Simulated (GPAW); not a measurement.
# Local fields in the dielectric function of GaAs (F-43m), part 2 of 2

What do local fields and a kernel do to the response of GaAs (F-43m)?

GPAW 26.7.0; PBE and many-body steps on it, plane waves.

So far. Step 4 (ALDA response): The static value is 18.26. Step 5 (RPA response, local-field cutoff (10×10×10 mesh, 60 …): The static value is 17.71.

## Step 6: RPA response, fewer bands (10×10×10 mesh, 6 bands, screening to 50 eV, broadening 0.2 eV)

Level of this step: linear response, RPA, on PBE, plane waves, PAW (GPAW).

run.py reads:

```python
import json
import numpy as np
from gpaw.mpi import world
from gpaw.response.df import DielectricFunction

df = DielectricFunction('full.gpw',
    ecut=50,
    nbands=6,
    eta=0.2,
    frequencies={'type': 'nonlinear', 'domega0': 0.05, 'omega2': 10.0},
    intraband=False,
    txt='df.txt')
res = {'optical': {}, 'eels': []}
for d in 'x':
    y0, y = df.get_dielectric_function(direction=d, xc='RPA', filename=None)
    res['optical'][d] = [y0.real, y0.imag, y.real, y.imag]
res['w'] = df.get_frequencies()
for q_c in []:
    res['eels'].append(df.get_eels_spectrum(q_c=q_c, xc='RPA', filename=None))

if world.rank == 0:
    with open('result.json', 'w') as f:
        json.dump(res, f, default=lambda x: x.tolist())
```

Run with:

```bash
> mpirun -n 8 gpaw python run.py
```

Numbers of over 12 decimals in the logs are rounded to 6 here.

What it wrote:

```text
Using integrator: PointIntegrator
NonLinearFrequencyDescriptor(from 0.000 to 18.739 eV, 212 points)
Nonperiodic BCs:  [False False False]
Using integrator: PointIntegrator
NonLinearFrequencyDescriptor(from 0.000 to 18.739 eV, 212 points)
Nonperiodic BCs:  [False False False]

Calculating chi0 body with:
    Ground state adapter containing:
    Number of spins: 1
    Number of kpoints: 1000
    Number of irreducible kpoints: 47
    Number of completely occupied states: 4
    Number of partially occupied states: 4
    Occupied states memory: 0.48828125 M / cpu

[...]
Ground state adapter containing:
    Number of spins: 1
    Number of kpoints: 1000
    Number of irreducible kpoints: 47
    Number of completely occupied states: 4
    Number of partially occupied states: 4
    Occupied states memory: 0.48828125 M / cpu

    Linear response parametrization:
    Number of frequency points: 212
    Planewave cutoff: 50.0
    Number of bands: 6
    Number of planewaves: 27
    Broadening (eta): 0.2
Integrating chi0 head and wings.

Symmetries of q_c:
    Direct symmetries (Uq -> q): 24
    Indirect symmetries (TUq -> q): 24
In total 48 allowed symmetries.

  [... matrices ...]
47 groups of equivalent kpoints. 95.3% reduction.

Integral kind: spectral function wings
```

The job ended after 2.9 s (8 MPI ranks of Arm Neoverse V2, shared host; peak memory 1.1 GiB).

Numbers from this step:

```
ε at zero frequency           : 16.60
the same without local fields : 17.24
```

## Step 7: RPA response, scissors (10×10×10 mesh, 60 bands, screening to 50 eV, broadening 0.2 eV)

Changes to run.py since step 6:

```diff
@@ -7,3 +7,3 @@
     ecut=50,
-    nbands=6,
+    nbands=60,
     eta=0.2,
@@ -11,2 +11,3 @@
     intraband=False,
+    eshift=1.0,
     txt='df.txt')
```

Run with:

```bash
> mpirun -n 8 gpaw python run.py
```

What it wrote:

```text
Using integrator: PointIntegrator
NonLinearFrequencyDescriptor(from 0.000 to 73.126 eV, 364 points)
Nonperiodic BCs:  [False False False]
Using integrator: PointIntegrator
NonLinearFrequencyDescriptor(from 0.000 to 73.126 eV, 364 points)
Nonperiodic BCs:  [False False False]

Calculating chi0 body with:
    Ground state adapter containing:
    Number of spins: 1
    Number of kpoints: 1000
    Number of irreducible kpoints: 47
    Number of completely occupied states: 4
    Number of partially occupied states: 4
    Occupied states memory: 0.48828125 M / cpu

[...]
Ground state adapter containing:
    Number of spins: 1
    Number of kpoints: 1000
    Number of irreducible kpoints: 47
    Number of completely occupied states: 4
    Number of partially occupied states: 4
    Occupied states memory: 0.48828125 M / cpu

    Linear response parametrization:
    Number of frequency points: 364
    Planewave cutoff: 50.0
    Number of bands: 60
    Number of planewaves: 27
    Broadening (eta): 0.2
Integrating chi0 head and wings.

Symmetries of q_c:
    Direct symmetries (Uq -> q): 24
    Indirect symmetries (TUq -> q): 24
In total 48 allowed symmetries.

  [... matrices ...]
47 groups of equivalent kpoints. 95.3% reduction.

Integral kind: spectral function wings
```

The job ended after 3.6 s (8 MPI ranks; peak memory 1 GiB; 27 s of CPU time).

This step gave:

| Quantity | Value |
| --- | --- |
| ε at zero frequency | 11.92 |
| the same without local fields | 12.66 |

The static value is 11.92.

## Step 8: RPA response, unknown integration mode (10×10×10 mesh, 60 bands, screening to 30 eV, broadening 0.2 eV)

Changes to run.py since step 7:

```diff
@@ -6,3 +6,3 @@
 df = DielectricFunction('full.gpw',
-    ecut=50,
+    ecut=30,
     nbands=60,
@@ -11,3 +11,3 @@
     intraband=False,
-    eshift=1.0,
+    integrationmode='gaussian',
     txt='df.txt')
```

Run with:

```bash
> mpirun -n 8 gpaw python run.py
```

What it wrote:

```text

--- the script ended with ---
ValueError: Integration mode "gaussian" not implemented.
```

Run time: 12 s. Hardware: 8 MPI ranks; peak memory 1.1 GiB.

The run stopped with an error after 12 s.

The program's words: ValueError: Integration mode "gaussian" not implemented.

The fault put into this input: unknown integration mode.

## Step 9: The runs together

Times are wall times on 8 MPI ranks of Arm Neoverse V2, shared host, good to a factor of about two.

```csv
run,ε(0),without local fields,time
RPA response,17.32,18.31,7.9 s
ALDA response,18.26,18.31,4.4 s
"RPA response, local-field cutoff (10×10×10 mesh, 60 bands, screening to 15 eV, broadening 0.2 eV)",17.71,18.31,3.7 s
"RPA response, fewer bands (10×10×10 mesh, 6 bands, screening to 50 eV, broadening 0.2 eV)",16.60,17.24,2.9 s
"RPA response, scissors (10×10×10 mesh, 60 bands, screening to 50 eV, broadening 0.2 eV)",11.92,12.66,3.6 s
```

## Step 10: Summary of results

```
RPA response                                                                                      : ε(0) 17.32
ALDA response                                                                                     : ε(0) 18.26
RPA response, local-field cutoff (10×10×10 mesh, 60 bands, screening to 15 eV, broadening 0.2 eV) : ε(0) 17.71
RPA response, fewer bands (10×10×10 mesh, 6 bands, screening to 50 eV, broadening 0.2 eV)         : ε(0) 16.60
RPA response, scissors (10×10×10 mesh, 60 bands, screening to 50 eV, broadening 0.2 eV)           : ε(0) 11.92
```

What this shows: In the optical limit the electronic ε(0) is 17.32, against 18.31 without local fields. ALDA response: ε(0) = 18.26. RPA response, local-field cutoff (10×10×10 mesh, 60 bands, screening to 15 eV, broadening 0.2 eV): ε(0) = 17.71. RPA response, fewer bands (10×10×10 mesh, 6 bands, screening to 50 eV, broadening 0.2 eV): ε(0) = 16.60. RPA response, scissors (10×10×10 mesh, 60 bands, screening to 50 eV, broadening 0.2 eV): ε(0) = 11.92. ε(0) converges slowly with a Γ-centred mesh, and this one is not shown settled. Unless a shift is named, the levels are those of the density functional, and only a kernel with a long-range part can bind an exciton.

[Paths, hosts, dates, memory and timing lines, banners, echoed tables and standing remarks are left out of the program output.]

[Logs are printed without paths, hosts, clocks, repeated set-up lines and the standing remarks that a program may print on its own settings, such as how far it seeks lower states.]

[Runs of the session that timed out or met a known fault of the program may be left out.]

[Hosts, paths, dates, database ids (printed as entryN), source tags and the programs' standing remarks are cut or masked in the printed files.]
